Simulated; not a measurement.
# SnO2 (P4_2/mnm): I_O, q = 0, part 2 of 2

One charge state (0) of a substitutional impurity in SnO2 (P4_2/mnm), run in a cell of 72 host atoms with 1 O taken out and 1 I put in.

Plane-wave PAW DFT, r2SCAN; relaxation and single points of a defect supercell.

So far: Starting point; Geometry, r2SCAN.

## 3. Single point

Level of this step: plane-wave PAW DFT, r2SCAN; single point of a neutral defect supercell on the structure relaxed with r2SCAN; PAW set soft_1.

The relaxed structure is kept and the sampling changed to a 2×2×2 shifted mesh. This run also reports how far each state near the gap is spread, and the spin density at the nuclei.

The sampling is now a 2×2×2 shifted mesh.

Input file q0_M1.point/input.yaml:

```yaml
crystal:
  checkpoint: "../q0_M1.relax.run"
  host: checkpoint
basis:
  ecutwfc: 500
  xc_grid: 2
hamiltonian:
  xc: r2scan
  pseudopotentials: { kind: paw, paw: { folder: soft_1 } }
kpoints:
  mp_grid: { grid: [2, 2, 2], shift: [0.5, 0.5, 0.5] }
magnetization:
  spin_polarized: true
  initial_magnetization: 1
  spin_locking: { lock_magnetization: hard }
scf:
  occupations: { method: fermi_dirac, width: 0.01 }
  max_iter: 80
output:
  forces: true
  eigenvalues: true
  charged_corrections:
    epsilon: [4.6, 4.6, 4.91]
    static_epsilon: [13.48, 13.48, 10.42]
    defect_position: [0.402971, 0.597029, 0.5]
  eigenstates: { localisation: true }
  populations: true
  efg: {}
  band_densities: [{ bands: [v1, v1] }, { bands: [c1, c1] }]
  write_density: true
  write_potential: true
  volumetric_format: npy
  elf: true
checkpoint:
  read: "../q0_M1.relax.run"
  write: "../q0_M1.point.run"
  compress: false
  write_wavefunctions: false
  write_every: 100000
```

Run with:

```
$ dft run input.yaml --threads 4 --pin off --max-ram 15073MiB --backend cpu --events-out ev --progress --plain --runs-dir out
```

Numbers of over 12 decimals in the logs are rounded to 6 here.

Log:

```text
[...]
crystal.checkpoint: the structure is that of <dir>, a `relax` run, at its step 11: its result, under r2scan at a charge of 0 e; 72 atoms read, 0 with a starting moment; crystal.structure_sha256 for this input is
Sn, I: output.efg is read without spin–orbit coupling, which moves field gradients at and beside such atoms by some per cent and up to a factor of two; PAW files take it under magnetization.noncollinear and magnetization.spin_orbit
[...]
Crystal: 72 atoms, lattice volume = 869.415 Å³
Basis set: ecut = 500 eV, 22119 PW (Γ), exchange–correlation on 144×144×144 points (8 copies of the dense FFT grid, shifted against one another)
Bands: 390, of which v1, the nominal top of the filled ones, is band 318 counted from 1 (317 counted from 0)
Symmetry: 1 space group operations
[...]
k-points: 4 of 8 (time reversal used)
[...]
Stability of the state it starts from, as read at its close in the collinear treatment: not read, because the mixer in use, unlike msr1, does not test its closes by its own steps (another_mixer); its run was given moments
Starting moments: Σ|m| = 1 μB on 72 of 72 sites; this step starts from the density that it was given
[...]
SCF iter   8: F=-179183.436324 eV  HF=-179183.436324 eV  |F-HF|=2.52e-8  |Δ(HF+E_count)|=   1.21e-8  Δρ=1.12e-6 (↑1.01e-6 ↓1.12e-6)  dr2=2.02e-8  dr2_τ=2.94e-10  dr2_m=1.74e-10  M=1.000 μB ∫|m|=1.058 μB  ethr=1.08e-11  ⟨swp⟩=8.5  Hψ=17363  notcnv=0
SCF 1 converged in 8 iterations: F = -179183.436324 eV  dr2 = 2.02e-8
[...]
this state was not tested for a lower state beside it, because the mixer in use, unlike msr1, does not test its closes by its own steps (another_mixer; see scf.mixing.algorithm and scf.lower_state_search)
SCF converged after 8 iterations
Magnetization: 1.0000 μB (318.0000 up, 317.0000 down)
Absolute magnetization: 1.0404 μB (∫|ρ↑−ρ↓|, with the PAW one-centre terms)
[...]
Per-site moments (μB) at R_I (Å): [(0.0065677, 0.844127), (0.00580645, 0.836581), (0.00824854, 0.852655), [... 69 left out ...]
Free energy (F): -179183.436324 eV
[...]
Internal energy: -179183.436324 eV  (E = F + TS)
E sigma→0 (E₀):  -179183.436324 eV
Fermi energy:    12.281373 (↑ 12.963003, ↓ 10.956371) eV
[...]
--- Forces (eV/Å), atoms counted from 1 ---
  atom   1  Sn    -0.00575740     0.00030365    -0.00124389
  atom   2  Sn     0.00647069    -0.00026449     0.00088055
  [... 15 atoms left out ...]
  atom  18  O     -0.00926681     0.00467321    -0.02548137
  [... 6 atoms left out ...]
  atom  25  Sn    -0.00886069     0.00801595    -0.00105561
  [... 2 atoms left out ...]
  atom  28  I     -0.02571437    -0.00710576    -0.00028560
  [... 1 atom left out ...]
  atom  30  O     -0.00902185    -0.00493687    -0.00283596
  [... 5 atoms left out ...]
  atom  36  O     -0.00916099     0.00366083    -0.03102690
  [... 8 atoms left out ...]
  atom  45  O      0.01048220    -0.00092688    -0.00567994
  [... 16 atoms left out ...]
  atom  62  Sn     0.00170579    -0.00848178    -0.01022505
  [... 2 atoms left out ...]
  atom  65  O      0.00625452     0.00452061     0.01888149
  [... 2 atoms left out ...]
  atom  68  Sn     0.01300740     0.00410583     0.01768293
  [... 2 atoms left out ...]
  atom  71  O      0.01598553     0.00669440     0.01544888
  [... 1 atom left out ...]
  max |Σ_I F_I| component: 5.81e-4 eV/Å
--- PAW observables at the nuclei: V_zz in 10²¹ V/m², potentials from the cell's mean, atoms counted from 1 ---
  [... 34 lines on atoms farther from the defect left out ...]
  atom  18  O  V_zz =   -10.737625   η = 0.2458   by run symmetry: allowed
            electrostatic potential = -627.749078 V   contact ρ = 2156.509028 e/Å³   contact ρ_s (e/Å³): all electrons +0.510590, valence +0.500975
  [... 12 lines on atoms farther from the defect left out ...]
  atom  25  Sn V_zz =   -16.292156   η = 0.9155   by run symmetry: allowed
[...]
atom  28  I  V_zz =   -31.352759   η = 0.7002   by run symmetry: allowed
[...]
atom  30  O  V_zz =   -10.473444   η = 0.1432   by run symmetry: allowed
[...]
atom  36  O  V_zz =   -10.477127   η = 0.1395   by run symmetry: allowed
[...]
atom  45  O  V_zz =   -10.679340   η = 0.3839   by run symmetry: allowed
[...]
atom  62  Sn V_zz =   -11.502095   η = 0.6314   by run symmetry: allowed
[...]
atom  65  O  V_zz =   -10.341078   η = 0.2335   by run symmetry: allowed
[...]
atom  68  Sn V_zz =   -11.469799   η = 0.6329   by run symmetry: allowed
[...]
atom  71  O  V_zz =   -10.346042   η = 0.2353   by run symmetry: allowed
[...]
--- Band table (eV; the first three rows and the last of 8) ---
[...]
[... further k-points left out ...]
--- Löwdin populations: 72 sites ---
  site symbol       q [e]    m [muB]
     0     Sn     12.1659     0.0219
     1     Sn     12.1429     0.0201
  [... 15 atoms left out ...]
    17      O      6.8791     0.0094
  [... 6 atoms left out ...]
    24     Sn     12.3467     0.0380
  [... 2 atoms left out ...]
    27      I     16.5256     0.0180
  [... 1 atom left out ...]
    29      O      6.8610     0.0091
  [... 5 atoms left out ...]
    35      O      6.8608     0.0091
  [... 8 atoms left out ...]
    44      O      6.8599     0.0081
  [... 16 atoms left out ...]
    61     Sn     12.3436     0.0307
  [... 2 atoms left out ...]
    64      O      6.8684     0.0080
  [... 2 atoms left out ...]
    67     Sn     12.3434     0.0305
  [... 2 atoms left out ...]
    70      O      6.8684     0.0080
  [... 1 atom left out ...]
  spilling = 0.005119 (of n_electrons = 635.000000)
--- Band densities, each state counted as filled ---
  window                                       electrons  max residual (eV)  cut levels
  bands: [v1, v1]                    1.000000 + 1.000000             8.1e-5           0
  bands: [c1, c1]                    1.000000 + 1.000000             5.8e-5           0
```

Elapsed: 8 min, on 4 threads of Arm Neoverse V1, shared host; peak memory 8.2 GiB.

Reading the cycles: dr2 is the Hartree energy of the density residual (eV), the measure of convergence; HF is the Harris–Foulkes estimate of the energy, which meets the free energy F at convergence.

Under r2SCAN at a 2×2×2 shifted mesh the largest force component on this structure is 0.03 eV/Å.

From eigenstates.tsv, first k-point; energies on the run's zero. The participation number counts the atoms that a state is spread over, of 72; bands count from 0.

```csv
spin,band,energy (eV),occupation,participation,largest share on,share
down,311,8.879,1.00,32.8,O59,0.06
down,312,8.929,1.00,28.1,O41,0.08
down,313,9.153,1.00,41.8,O9,0.04
down,314,9.440,1.00,11.8,I28,0.19
down,315,9.473,1.00,10.0,I28,0.22
down,316,9.606,1.00,7.9,I28,0.29
down,317,12.296,0.00,67.6,Sn25,0.03
down,318,13.746,0.00,54.5,Sn68,0.05
down,319,13.852,0.00,60.3,Sn25,0.04
down,320,13.976,0.00,56.3,Sn62,0.05
down,321,14.419,0.00,22.2,Sn62,0.11
up,312,8.912,1.00,27.9,O41,0.08
up,313,9.135,1.00,41.7,O9,0.04
up,314,9.418,1.00,11.8,I28,0.19
up,315,9.452,1.00,9.9,I28,0.22
up,316,9.583,1.00,7.9,I28,0.28
up,317,12.245,1.00,67.4,Sn25,0.03
up,318,13.695,0.00,54.1,Sn68,0.05
up,319,13.805,0.00,59.6,Sn25,0.04
up,320,13.929,0.00,56.1,Sn62,0.05
up,321,14.377,0.00,24.7,Sn62,0.10
up,322,14.402,0.00,39.5,Sn7,0.07
```

Under r2SCAN at the first k-point of a 2×2×2 shifted mesh, the highest filled state is spin up, spread over 67 of 72 atoms, and the lowest empty one, 0.05 eV above it, is spin down, spread over 68 of 72 atoms.

Valence electrons by atom (Löwdin), nearest atoms first, with the excess over far atoms of the same element, which can also hold differences between inequivalent host sites (the log counts sites from 0):

```csv
atom,distance from the centre (Å),electrons,excess
I28,0.63,16.526,-
Sn68,2.40,12.343,0.192
Sn62,2.40,12.344,0.192
Sn25,2.56,12.347,0.195
O45,2.69,6.860,-0.007
O71,2.93,6.868,0.002
O65,2.94,6.868,0.002
O36,3.02,6.861,-0.006
```

The atoms' spheres hold 0.58 of the 1 μB, none over 0.02 μB.

Contact couplings A = (2/3) μ0 ge μB gN μN ρs / (2S h), for each element's most abundant magnetic isotope:

```csv
atom,isotope,distance from the centre (Å),contact spin density (e/Å³),A (MHz)
Sn7,119Sn,3.68,8.00,-1988.2
Sn25,119Sn,2.56,7.70,-1911.5
Sn62,119Sn,2.40,6.36,-1580.6
Sn68,119Sn,2.40,6.32,-1570.7
Sn61,119Sn,3.61,6.14,-1524.7
Sn32,119Sn,4.26,5.91,-1468.7
Sn26,119Sn,4.26,5.89,-1463.7
Sn31,119Sn,3.80,5.80,-1441.7
Sn19,119Sn,3.81,5.80,-1441.4
Sn14,119Sn,5.79,5.28,-1310.5
```

Spin density in the ab plane at fractional z = 0.500, through the centre, with atoms of Sn and O and I within 0.45 Å of it.

Ten even steps from '0' (-0.51 × 1e-2 e/Å³) to '9' (2.56 × 1e-2 e/Å³), each cell a mean:
```
134311121111111222111111111
149721222211112574111111111
136412233221112463112221111
111121013221111221222222111
111221013321111112221222211
112232124211111122210122211
112233343111111122211122111
111222332122211112222221111
111112221244321112222212442
111111222234321111111113882
111111222223211111111112541
111111111122211111111111111
112211111111111222111111111
137821111111111464211111111
147721222211112575211221111
122212333221111232122222111
111123223321111111221122211
111232002321111112210122211
111232002321111112211122111
111223222211111112222221111
111122222233211111222113431
111112211377311111111114752
111111111255211111111112431
111111111122111111111111111
```
Columns run along a (9.5 Å), rows up along b (9.5 Å). Atoms in or near the plane, at fractional coordinates: Sn at (0.25, 0.24), O at (0.09, 0.40), O at (0.40, 0.09), Sn at (0.23, 0.81), O at (0.08, 0.93), I at (0.35, 0.57), Sn at (0.76, 0.25), O at (0.61, 0.40), O at (0.90, 0.10), Sn at (0.75, 0.75), O at (0.60, 0.90), O at (0.90, 0.60).

ELF in the ab plane at fractional z = 0.500, through the centre, with atoms of Sn and O and I within 0.45 Å of it. It is the smooth field of the valence electrons, not physical close to the nuclei.

Ten even steps from '0' (0.00) to '9' (0.84), each cell a mean:
```
799983101243115899730001102
974883111000048869941000005
998952222100169858831100005
798620002100059999522211002
233210001210015774210121000
000121002221000111100011000
000112234665200001100012332
200001368888730001221136997
400001576456861000111279899
510003763334762000001598479
200004863434761000000499887
124412785345631355300168863
379961488776313799840012210
787894136652127868961000002
995795111100038967951100003
899973221100028999622211002
477631112110004674210021000
011120000210000111100011100
000120000212100001200012342
200012112478730001121137997
400011124899961000111389899
400000027956972000001598589
112100038988851000000599986
268851015898511355200168751
```
Columns run along a (9.5 Å), rows up along b (9.5 Å). Atoms in or near the plane, at fractional coordinates: Sn at (0.25, 0.24), O at (0.09, 0.40), O at (0.40, 0.09), Sn at (0.23, 0.81), O at (0.08, 0.93), I at (0.35, 0.57), Sn at (0.76, 0.25), O at (0.61, 0.40), O at (0.90, 0.10), Sn at (0.75, 0.75), O at (0.60, 0.90), O at (0.90, 0.60).

Valence density in the ab plane at fractional z = 0.500, through the centre, with atoms of Sn and O and I within 0.45 Å of it. It is the smooth field of the valence electrons, not physical close to the nuclei.

Values in e/Å³, 13 rows by 16 columns, each cell a mean:
```
 2  5  1  0  0  0  0  0  1  3  2  0  0  0  0  0
 1  3  1  3  2  0  0  0  1  5  3  0  0  0  0  0
 0  0  1  8  7  1  0  0  0  0  1  4  5  1  0  0
 0  0  0  1  1  0  0  0  0  0  0  5  7  1  0  0
 0  0  0  0  1  3  2  0  0  0  0  0  1  1  4  1
 0  0  0  0  3 12  6  1  0  0  0  0  0  1  5  2
 0  1  0  0  1  3  2  0  0  1  1  0  0  0  0  0
 1  6  2  0  0  0  0  0  1  5  4  0  0  0  0  0
 1  2  1  1  1  0  0  0  0  2  2  1  2  0  0  0
 0  0  1  6  8  1  0  0  0  0  0  5  9  2  0  0
 0  0  0  3  4  1  1  0  0  0  0  2  3  1  1  0
 0  0  0  0  0  2  6  2  0  0  0  0  0  2  6  2
 0  0  0  0  0  1  3  1  0  0  0  0  0  1  2  1
```
Columns run along a (9.5 Å), rows up along b (9.5 Å). Atoms in or near the plane, at fractional coordinates: Sn at (0.25, 0.24), O at (0.09, 0.40), O at (0.40, 0.09), Sn at (0.23, 0.81), O at (0.08, 0.93), I at (0.35, 0.57), Sn at (0.76, 0.25), O at (0.61, 0.40), O at (0.90, 0.10), Sn at (0.75, 0.75), O at (0.60, 0.90), O at (0.90, 0.60).

## 4. Summary of results

```yaml
charge: 0
total_moment: 1.00 μB, locked in the input
energy_gained_in_the_first_finished_relaxation_of_this_state_as_set_up: 16.00 eV, from the randomly displaced start
largest_displacement_from_the_ideal_sites: 0.62 Å
neighbours_of_i28: Sn 2.52, Sn 2.60, Sn 2.60, O 2.76, O 2.76, O 2.81, O 2.82 Å
move_of_i28_off_its_site: 0.62 Å
highest_filled_state_at_the_first_k_point: spin up, spread over 67 of 72 atoms
lowest_empty_state_at_the_first_k_point: 0.05 eV above it, spin down, spread over 68 of 72 atoms
```

In words: At charge 0 the cell relaxes by 16.00 eV from its start (a figure that depends in part on that start) in its first finished relaxation; after the last one (r2SCAN) atoms stand up to 0.62 Å from the ideal sites; at the first k-point the highest filled state is spread over 67 of 72 atoms and the lowest empty one lies 0.05 eV above it. The energy fell by 15.999 eV from the randomly displaced start; against the sites as typed, I28 ends farthest off, by 0.62 Å, once the mean shift is taken out. I28 ends 0.63 Å from where it was put, so the defect's name tells the start alone. Under r2SCAN the spin or a carrier reads as spread out; as far as it is, those hyperfine couplings shrink as the cell grows and aren't those of a centre alone. Limits: r2SCAN makes the gap too small and tends to spread out bound carriers; spin–orbit coupling, which can matter with heavy atoms, is left out.

[Logs are printed without paths, hosts, clocks, repeated set-up lines and the standing remarks that a program may print on its own settings, such as how far it seeks lower states.]

[Hosts, paths, dates, database ids (printed as entryN), source tags and the programs' standing remarks are cut or masked in the printed files.]

[A defect's name tells the site on which it was built; relaxed atoms can leave that site.]

[For some hosts the program warned that the k-mesh of the response run may be too coarse for force constants and the static dielectric constant; such warnings are not shown here.]
